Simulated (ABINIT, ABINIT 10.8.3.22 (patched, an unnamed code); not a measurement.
## How the form of the self-energy moves the gap of LiCl (Fm-3m)

Wanted: the gap of LiCl (Fm-3m) under several approximations, with cost.

Program: ABINIT 10.8.3.22 (patched build). Level of theory: LDA and many-body steps on it, plane waves. Results are calculated unless marked as measured.

The database entry behind the starting cell differs from later determinations by our own check (0.1 to 0.3 % short, probably kX units), so it need not match the best structure at ambient conditions.

## 1. The starting structure

Symmetry: Fm-3m, No. 225, cubic system. Conventional cell: a = 5.130 Å, b = 5.130 Å, c = 5.130 Å, α = 90.00°, β = 90.00°, γ = 90.00°. Nearest to Li lie 6 Cl at 2.56 Å. Nearest to Cl lie 6 Li at 2.56 Å. Farther neighbours and most contacts between anions are not listed.

The cell and positions come from the Crystallography Open Database and are kept as given unless a step says otherwise.

## 2. Empty states on the mesh, 4×4×4 mesh, 176 bands

This step: ABINIT 10.8.3.22 (patched build); DFT, LDA, plane waves, norm-conserving pseudopotentials.

The sums over transitions need many empty states on a uniform mesh; this step solves for them.

run.abi reads:

```
acell 3*1.0 Angstrom
rprim 
  0.000000000000 2.564770000000 2.564770000000
  2.564770000000 0.000000000000 2.564770000000
  2.564770000000 2.564770000000 -0.000000000000
ntypat 2
znucl 3 17
natom 2
typat 1 2
xred 
  0.000000000000 0.000000000000 0.000000000000
  0.500000000000 0.500000000000 0.500000000000
pp_dirpath "pseudos"
pseudos "Li.upf, Cl.upf"
ecut 33
ngkpt 4 4 4
nshiftk 1
shiftk 0 0 0
kptopt 1
chksymbreak 0
iscf -2
irdden 1
istwfk *1
nband 176
nbdbuf 16
tolwfr 1e-09
nstep 60
prtvol 0
indata_prefix "in"
outdata_prefix "out"
tmpdata_prefix "tmp"
```

The run is started by

```
$ abinit run.abi > log
```

Numbers of over 12 decimals in the logs are rounded to 6 here.

Log:

```text
.Version 10.8.3.22 of ABINIT. v10.8.2 released Aug 2026.

 Symmetries : space group Fm -3 m (#225); Bravais cF (face-center cubic)
[... echo of the input left out ...]
== DATASET  1 ==================================================================
-   mpi_nproc: 1, omp_nthreads: -1 (-1 if OMP is not activated)

--- !DatasetInfo
iteration_state: {dtset: 1, }
dimensions: {natom: 2, nkpt: 8, mband: 176, nsppol: 1, nspinor: 1, nspden: 1, mpw: 2085, }
cutoff_energies: {ecut:  33.0, pawecutdg:  -1.0, }
[...]
5.45267    5.45267    5.49479    5.59344    5.59344    5.59444    5.59444    5.59444
   5.59653    5.84477    5.84477    5.84477    5.94553    5.94554    6.21449    6.22124
 prteigrs : prtvol=0 or 1, do not print more k-points.

== END DATASET(S) ==============================================================
================================================================================

 -outvars: echo values of variables after computation  --------
            nband         176
             nkpt           8
          spgroup         225
 [... the other variables as echoed above ...]

 Calculation completed.
```

Run time: 55 s. Hardware: 1 MPI rank of Arm Neoverse V2, shared host; peak memory 0.1 GiB.

Numbers from this step:

```yaml
gap: 5.989 eV
k_of_the_valence_top: 0, 0, 0
k_of_the_conduction_bottom: 0, 0, 0
least_direct_gap: 5.989 eV
k_points_computed: 8
lowest_point_of_the_top_converged_band_above_the_valence_top: 148.2925 eV
```

On this mesh the gap is 5.989 eV.

The density comes from a self-consistent run that is not shown.

## 3. Screening, 4×4×4 mesh, 68 bands, screening to 141.5 eV

The RPA dielectric matrix is built and inverted for each q.

This step: RPA screening on LDA, plane waves, norm-conserving pseudopotentials.

Changes to run.abi since step 2:

```diff
@@ -20,10 +20,11 @@
 chksymbreak 0
-iscf -2
-irdden 1
 istwfk *1
-nband 176
-nbdbuf 16
-tolwfr 1e-09
-nstep 60
-prtvol 0
+occopt 1
+irdwfk 1
+optdriver 3
+nband 68
+ecuteps 5.2
+inclvkb 2
+awtr 1
+symchi 1
 indata_prefix "in"
```

The run is started by

```
$ abinit run.abi > log
```

Log:

```text
.Version 10.8.3.22 of ABINIT. v10.8.2 released Aug 2026.

 Symmetries : space group Fm -3 m (#225); Bravais cF (face-center cubic)
[... echo of the input left out ...]
== DATASET  1 ==================================================================
-   mpi_nproc: 1, omp_nthreads: -1 (-1 if OMP is not activated)

--- !DatasetInfo
iteration_state: {dtset: 1, }
dimensions: {natom: 2, nkpt: 8, mband: 68, nsppol: 1, nspinor: 1, nspden: 1, mpw: 2085, }
cutoff_energies: {ecut:  33.0, pawecutdg:  -1.0, }
electrons: {nelect:   1.00000000E+01, charge:   0.00000000E+00, occopt:   1.00000000E+00, tsmear:   1.00000000E-02, }

 SCREENING: Calculation of the susceptibility and dielectric matrices

 Based on a program developped by R.W. Godby, V. Olevano, G. Onida, and L. Reining.
 Incorporated in ABINIT by V. Olevano, G.-M. Rignanese, and M. Torrent.
.Using double precision arithmetic ; gwpc =  8

[... cell and pseudopotentials left out ...]
--------------------------------------------------------------------------------

 ==== K-mesh for the wavefunctions ====
 Number of points in the irreducible wedge :     8
[... list of points left out ...]
 Together with 48 symmetry operations and time-reversal symmetry
 yields    64 points in the full Brillouin Zone.

 ==== Q-mesh for the screening function ====
 Number of points in the irreducible wedge :     8
[... list of points left out ...]
 Together with 48 symmetry operations and time-reversal symmetry
 yields    64 points in the full Brillouin Zone.

 setmesh: FFT mesh size selected  =    25x   25x   25
          total number of points  =        15625

 vcoul_init : cutoff-mode = AUXILIARY_FUNCTION
 q-points for optical limit:   1
     1)      0.000010    0.000020    0.000030

- screening: taking advantage of time-reversal symmetry
- Maximum band index for partially occupied states nbvw = 5
- Remaining bands to be divided among processors   nbcw = 63
- Number of bands treated by each node ~63

 Number of electrons calculated from density =   10.0000; Expected =   10.0000
 average of density, n =  0.043917
 r_s =    1.7583
 omega_plasma =   20.2148 [eV]

 calculating chi0 at frequencies [eV] :
  1    0.000000E+00    0.000000E+00
  2    0.000000E+00    2.021481E+01

--------------------------------------------------------------------------------
  q-point number  1        q = ( 0.000000, 0.000000, 0.000000) [r.l.u.]
--------------------------------------------------------------------------------
[... chi0 elements left out ...]
 For q-point:  0.000010 0.000020 0.000030
  dielectric constant =   2.9963
  dielectric constant without local fields =   3.5112

  Average fulfillment of the sum rule on Im[epsilon] for q-point    1 :     72.29  [%]
[... wings left out ...]
  q-point number  2        q = ( 0.250000, 0.000000, 0.000000) [r.l.u.]
--------------------------------------------------------------------------------
[... chi0 elements left out ...]
  Average fulfillment of the sum rule on Im[epsilon] for q-point    2 :     81.12  [%]

 [... 6 further q-points ...]
```

The job ended after 12 s (1 MPI rank; peak memory 0.21 GiB).

Numbers from this step:

```yaml
eps_infinity_with_local_fields_on_this_mesh_along_the_program_s_q_direction: 2.996
the_same_without_local_fields: 3.511
plasma_frequency: 20.21 eV
plane_waves_in_the_screening_matrix: 137
```

Local fields lower ε∞ by 15 %. On a Γ-centred mesh this coarse the value itself is usually too large, while a short band sum pulls it down.

## 4. G0W0, Godby-Needs plasmon pole

The self-energy is evaluated for the states that the input lists, and the levels follow from it, in one-shot runs by the linearised quasiparticle equation.

This step: G0W0 on LDA, plane waves, norm-conserving pseudopotentials.

Changes to run.abi since step 3:

```diff
@@ -23,8 +23,15 @@
 irdwfk 1
-optdriver 3
+optdriver 4
 nband 68
+gwcalctyp 0
+ecutsigx 33
+symsigma 1
+nkptgw 1
+kptgw 
+  0.0000000000 0.0000000000 0.0000000000
+bdgw 
+  3 9
 ecuteps 5.2
-inclvkb 2
-awtr 1
-symchi 1
+irdscr 1
+ppmodel 1
 indata_prefix "in"
```

The run is started by

```
$ abinit run.abi > log
```

Log:

```text
.Version 10.8.3.22 of ABINIT. v10.8.2 released Aug 2026.

 Symmetries : space group Fm -3 m (#225); Bravais cF (face-center cubic)
[... echo of the input left out ...]
== DATASET  1 ==================================================================
-   mpi_nproc: 1, omp_nthreads: -1 (-1 if OMP is not activated)

--- !DatasetInfo
iteration_state: {dtset: 1, }
dimensions: {natom: 2, nkpt: 8, mband: 68, nsppol: 1, nspinor: 1, nspden: 1, mpw: 2085, }
cutoff_energies: {ecut:  33.0, pawecutdg:  -1.0, }
electrons: {nelect:   1.00000000E+01, charge:   0.00000000E+00, occopt:   1.00000000E+00, tsmear:   1.00000000E-02, }

 SIGMA: Calculation of the GW corrections

 Based on a program developped by R.W. Godby, V. Olevano, G. Onida, and L. Reining.
 Incorporated in ABINIT by V. Olevano, G.-M. Rignanese, and M. Torrent.
.Using double precision arithmetic ; gwpc =  8

[... cell and pseudopotentials left out ...]
--------------------------------------------------------------------------------

 ==== K-mesh for the wavefunctions ====
 Number of points in the irreducible wedge :     8
[... list of points left out ...]
 Together with 48 symmetry operations and time-reversal symmetry
 yields    64 points in the full Brillouin Zone.

 ==== Q-mesh for screening function ====
 Number of points in the irreducible wedge :     8
[... list of points left out ...]
 Together with 48 symmetry operations and time-reversal symmetry
 yields    64 points in the full Brillouin Zone.

 vcoul_init : cutoff-mode = AUXILIARY_FUNCTION
 q-points for optical limit:   1
     1)      0.000010    0.000020    0.000030
 setmesh: FFT mesh size selected  =    36x   36x   36
          total number of points  =        46656

 Number of electrons calculated from density =   10.0000; Expected =   10.0000
 average of density, n =  0.043917
 r_s =    1.7583
 omega_plasma =   20.2148 [eV]

 === KS Band Gaps ===
  >>>> For spin  1
   Minimum direct gap =   5.9890 [eV], located at k-point      :   0.0000  0.0000  0.0000
   Fundamental gap    =   5.9890 [eV], Top of valence bands at :   0.0000  0.0000  0.0000
                                       Bottom of conduction at :   0.0000  0.0000  0.0000
 SIGMA fundamental parameters:
 PLASMON POLE MODEL  1
 number of plane-waves for SigmaX                 2085
 number of plane-waves for SigmaC and W            137
 number of plane-waves for wavefunctions          2085
 number of bands                                    68
 number of independent spin polarizations            1
 number of spinorial components                      1
 number of k-points in IBZ                           8
 number of q-points in IBZ                           8
 number of symmetry operations                      48
 number of k-points in BZ                           64
 number of q-points in BZ                           64
 number of frequencies for dSigma/dE                 9
 frequency step for dSigma/dE [eV]                0.25
 number of omega for Sigma on real axis              0
 max omega for Sigma on real axis  [eV]           0.00
 zcut for avoiding poles [eV]                     0.10

 EPSILON^-1 parameters (SCR file):
 dimension of the eps^-1 matrix on file            137
 dimension of the eps^-1 matrix used               137
 number of plane-waves for wavefunctions          2085
 number of bands                                    68
 number of q-points in IBZ                           8
 number of frequencies                               2
 number of real frequencies                          1
 number of imag frequencies                          1

 matrix elements of self-energy operator (all in [eV])

 Perturbative Calculation

--- !SelfEnergy_ee
iteration_state: {dtset: 1, }
kpoint     : [   0.000,    0.000,    0.000, ]
spin       : 1
KS_gap     :    5.989
QP_gap     :    8.883
Delta_QP_KS:    2.894
data: !SigmaeeData |
     Band     E0 <VxcDFT>   SigX SigC(E0)      Z dSigC/dE  Sig(E)    E-E0       E
        3   0.082 -14.528 -18.906   2.214   0.801  -0.249 -16.261  -1.733  -1.650
        4   0.082 -14.528 -18.906   2.214   0.801  -0.249 -16.261  -1.733  -1.650
        5   0.082 -14.528 -18.906   2.214   0.801  -0.249 -16.261  -1.733  -1.650
        6   6.071  -9.728  -4.830  -3.519   0.843  -0.187  -8.566   1.162   7.233
        7  11.664  -9.876  -4.327  -3.728   0.832  -0.201  -8.360   1.516  13.180
        8  11.664  -9.876  -4.327  -3.728   0.832  -0.201  -8.360   1.516  13.180
        9  11.664  -9.876  -4.327  -3.728   0.832  -0.201  -8.360   1.516  13.180

== END DATASET(S) ==============================================================
================================================================================

 -outvars: echo values of variables after computation  --------
           etotal      0.0000000000E+00
            nband          68
             nkpt           8
          spgroup         225
 [... the other variables as echoed above ...]

 Calculation completed.
```

Wall time 4.5 s (1 MPI rank); peak memory 0.22 GiB.

Numbers from this step:

```
G0W0 gap on the points computed              : 8.883 eV
starting gap on the mesh                     : 5.989 eV
k of the valence top                         : 0, 0, 0
k of the conduction bottom                   : 0, 0, 0
Z at the valence top                         : 0.801
Z at the conduction bottom                   : 0.843
least direct G0W0 gap on the computed points : 8.883 eV
```

The gap on the mesh goes from 5.99 eV to 8.88 eV, a correction of +2.89 eV.

## 5. G0W0, Hybertsen-Louie plasmon pole

Changes to run.abi since step 4:

```diff
@@ -35,3 +35,3 @@
 irdscr 1
-ppmodel 1
+ppmodel 2
 indata_prefix "in"
```

The run is started by

```
$ abinit run.abi > log
```

Log:

```text
.Version 10.8.3.22 of ABINIT. v10.8.2 released Aug 2026.

 Symmetries : space group Fm -3 m (#225); Bravais cF (face-center cubic)
[... echo of the input left out ...]
== DATASET  1 ==================================================================
-   mpi_nproc: 1, omp_nthreads: -1 (-1 if OMP is not activated)

--- !DatasetInfo
iteration_state: {dtset: 1, }
dimensions: {natom: 2, nkpt: 8, mband: 68, nsppol: 1, nspinor: 1, nspden: 1, mpw: 2085, }
cutoff_energies: {ecut:  33.0, pawecutdg:  -1.0, }
electrons: {nelect:   1.00000000E+01, charge:   0.00000000E+00, occopt:   1.00000000E+00, tsmear:   1.00000000E-02, }

 SIGMA: Calculation of the GW corrections

 Based on a program developped by R.W. Godby, V. Olevano, G. Onida, and L. Reining.
 Incorporated in ABINIT by V. Olevano, G.-M. Rignanese, and M. Torrent.
.Using double precision arithmetic ; gwpc =  8

[... cell and pseudopotentials left out ...]
--------------------------------------------------------------------------------

 ==== K-mesh for the wavefunctions ====
 Number of points in the irreducible wedge :     8
[... list of points left out ...]
 Together with 48 symmetry operations and time-reversal symmetry
 yields    64 points in the full Brillouin Zone.

 ==== Q-mesh for screening function ====
 Number of points in the irreducible wedge :     8
[... list of points left out ...]
 Together with 48 symmetry operations and time-reversal symmetry
 yields    64 points in the full Brillouin Zone.

 vcoul_init : cutoff-mode = AUXILIARY_FUNCTION
 q-points for optical limit:   1
     1)      0.000010    0.000020    0.000030
 setmesh: FFT mesh size selected  =    36x   36x   36
          total number of points  =        46656

 Number of electrons calculated from density =   10.0000; Expected =   10.0000
[...]
number of q-points in BZ                           64
 number of frequencies for dSigma/dE                 9
 frequency step for dSigma/dE [eV]                0.25
 number of omega for Sigma on real axis              0
 max omega for Sigma on real axis  [eV]           0.00
 zcut for avoiding poles [eV]                     0.10

 EPSILON^-1 parameters (SCR file):
 dimension of the eps^-1 matrix on file            137
 dimension of the eps^-1 matrix used               137
 number of plane-waves for wavefunctions          2085
 number of bands                                    68
 number of q-points in IBZ                           8
 number of frequencies                               2
 number of real frequencies                          1
 number of imag frequencies                          1

 matrix elements of self-energy operator (all in [eV])

 Perturbative Calculation

--- !SelfEnergy_ee
iteration_state: {dtset: 1, }
kpoint     : [   0.000,    0.000,    0.000, ]
spin       : 1
KS_gap     :    5.989
QP_gap     :    9.077
Delta_QP_KS:    3.088
data: !SigmaeeData |
     Band     E0 <VxcDFT>   SigX SigC(E0)      Z dSigC/dE  Sig(E)    E-E0       E
        3   0.082 -14.528 -18.906   1.905   0.836  -0.196 -16.596  -2.067  -1.985
        4   0.082 -14.528 -18.906   1.905   0.836  -0.196 -16.596  -2.067  -1.985
        5   0.082 -14.528 -18.906   1.905   0.836  -0.196 -16.596  -2.067  -1.985
        6   6.071  -9.728  -4.830  -3.727   0.872  -0.147  -8.707   1.021   7.092
        7  11.664  -9.876  -4.327  -3.895   0.869  -0.150  -8.438   1.438  13.102
        8  11.664  -9.876  -4.327  -3.895   0.869  -0.150  -8.438   1.438  13.102
        9  11.664  -9.876  -4.327  -3.895   0.869  -0.150  -8.438   1.438  13.102

== END DATASET(S) ==============================================================
================================================================================

 -outvars: echo values of variables after computation  --------
           etotal      0.0000000000E+00
            nband          68
             nkpt           8
          spgroup         225
 [... the other variables as echoed above ...]

 Calculation completed.
```

Elapsed: 4.3 s, on 1 MPI rank; peak memory 0.22 GiB.

This step gave:

```yaml
g0w0_gap_on_the_points_computed: 9.077 eV
starting_gap_on_the_mesh: 5.989 eV
k_of_the_valence_top: 0, 0, 0
k_of_the_conduction_bottom: 0, 0, 0
z_at_the_valence_top: 0.836
z_at_the_conduction_bottom: 0.872
least_direct_g0w0_gap_on_the_computed_points: 9.077 eV
```

Against G0W0 in ABINIT (4×4×4 mesh, 68 bands, screening to 141.5 eV, Godby-Needs plasmon pole), the gap moves by +0.194 eV.

## 6. G0W0, von der Linden-Horsch plasmon pole

Changes to run.abi since step 5:

```diff
@@ -35,3 +35,3 @@
 irdscr 1
-ppmodel 2
+ppmodel 3
 indata_prefix "in"
```

The run is started by

```
$ abinit run.abi > log
```

Log:

```text
.Version 10.8.3.22 of ABINIT. v10.8.2 released Aug 2026.

 Symmetries : space group Fm -3 m (#225); Bravais cF (face-center cubic)
[... echo of the input left out ...]
== DATASET  1 ==================================================================
-   mpi_nproc: 1, omp_nthreads: -1 (-1 if OMP is not activated)

--- !DatasetInfo
iteration_state: {dtset: 1, }
dimensions: {natom: 2, nkpt: 8, mband: 68, nsppol: 1, nspinor: 1, nspden: 1, mpw: 2085, }
cutoff_energies: {ecut:  33.0, pawecutdg:  -1.0, }
[...]
7  11.664  -9.876  -4.327  -4.006   0.887  -0.127  -8.507   1.369  13.033
        8  11.664  -9.876  -4.327  -4.006   0.887  -0.127  -8.507   1.369  13.033
        9  11.664  -9.876  -4.327  -4.006   0.887  -0.127  -8.507   1.369  13.033

== END DATASET(S) ==============================================================
================================================================================

 -outvars: echo values of variables after computation  --------
           etotal      0.0000000000E+00
            nband          68
             nkpt           8
          spgroup         225
 [... the other variables as echoed above ...]

 Calculation completed.
```

The job ended after 2.5 s (1 MPI rank; peak memory 0.22 GiB).

This step gave:

```yaml
g0w0_gap_on_the_points_computed: 9.058 eV
starting_gap_on_the_mesh: 5.989 eV
k_of_the_valence_top: 0, 0, 0
k_of_the_conduction_bottom: 0, 0, 0
least_direct_g0w0_gap_on_the_computed_points: 9.058 eV
```

Against G0W0 in ABINIT (4×4×4 mesh, 68 bands, screening to 141.5 eV, Godby-Needs plasmon pole), the gap moves by +0.175 eV.

## 7. One-shot COHSEX

This step: one-shot COHSEX on LDA, plane waves, norm-conserving pseudopotentials.

Changes to run.abi since step 6:

```diff
@@ -25,3 +25,3 @@
 nband 68
-gwcalctyp 0
+gwcalctyp 7
 ecutsigx 33
@@ -35,3 +35,2 @@
 irdscr 1
-ppmodel 3
 indata_prefix "in"
```

The run is started by

```
$ abinit run.abi > log
```

Log:

```text
.Version 10.8.3.22 of ABINIT. v10.8.2 released Aug 2026.

 Symmetries : space group Fm -3 m (#225); Bravais cF (face-center cubic)
[... echo of the input left out ...]
== DATASET  1 ==================================================================
-   mpi_nproc: 1, omp_nthreads: -1 (-1 if OMP is not activated)

--- !DatasetInfo
iteration_state: {dtset: 1, }
dimensions: {natom: 2, nkpt: 8, mband: 68, nsppol: 1, nspinor: 1, nspden: 1, mpw: 2085, }
cutoff_energies: {ecut:  33.0, pawecutdg:  -1.0, }
[...]
7  11.664  -9.876  -4.327  -5.244   1.000   0.000  -9.571   0.305  11.969
        8  11.664  -9.876  -4.327  -5.244   1.000   0.000  -9.571   0.305  11.969
        9  11.664  -9.876  -4.327  -5.244   1.000   0.000  -9.571   0.305  11.969

== END DATASET(S) ==============================================================
================================================================================

 -outvars: echo values of variables after computation  --------
           etotal      0.0000000000E+00
            nband          68
             nkpt           8
          spgroup         225
 [... the other variables as echoed above ...]

 Calculation completed.
```

The job ended after 1.4 s (1 MPI rank; peak memory 0.14 GiB).

Numbers from this step:

```yaml
quasiparticle_gap_on_the_points_computed: 10.46 eV
starting_gap_on_the_mesh: 5.989 eV
k_of_the_valence_top: 0, 0, 0
k_of_the_conduction_bottom: 0, 0, 0
least_direct_quasiparticle_gap_on_the_computed_points: 10.46 eV
```

Against G0W0 in ABINIT (4×4×4 mesh, 68 bands, screening to 141.5 eV, Godby-Needs plasmon pole), the gap moves by +1.582 eV.

[end of part 1 of 2]

[Paths, hosts, dates, memory and timing lines, banners, echoed tables and standing remarks are left out of the program output.]

[Logs are printed without paths, hosts, clocks, repeated set-up lines and the standing remarks that a program may print on its own settings, such as how far it seeks lower states.]

[Runs of the session that timed out or met a known fault of the program may be left out.]

[Hosts, paths, dates, database ids (printed as entryN), source tags and the programs' standing remarks are cut or masked in the printed files.]

[G0W0 gaps are taken among the corrected bands and points alone; a level outside them can change the order at an edge.]

[Where the unnamed code stands beside ABINIT at settings called matched, ABINIT's density can come from a denser mesh and the files from another edition; pairs whose starting gaps differed by over 0.03 eV were left out, so agreement reads better than it is.]
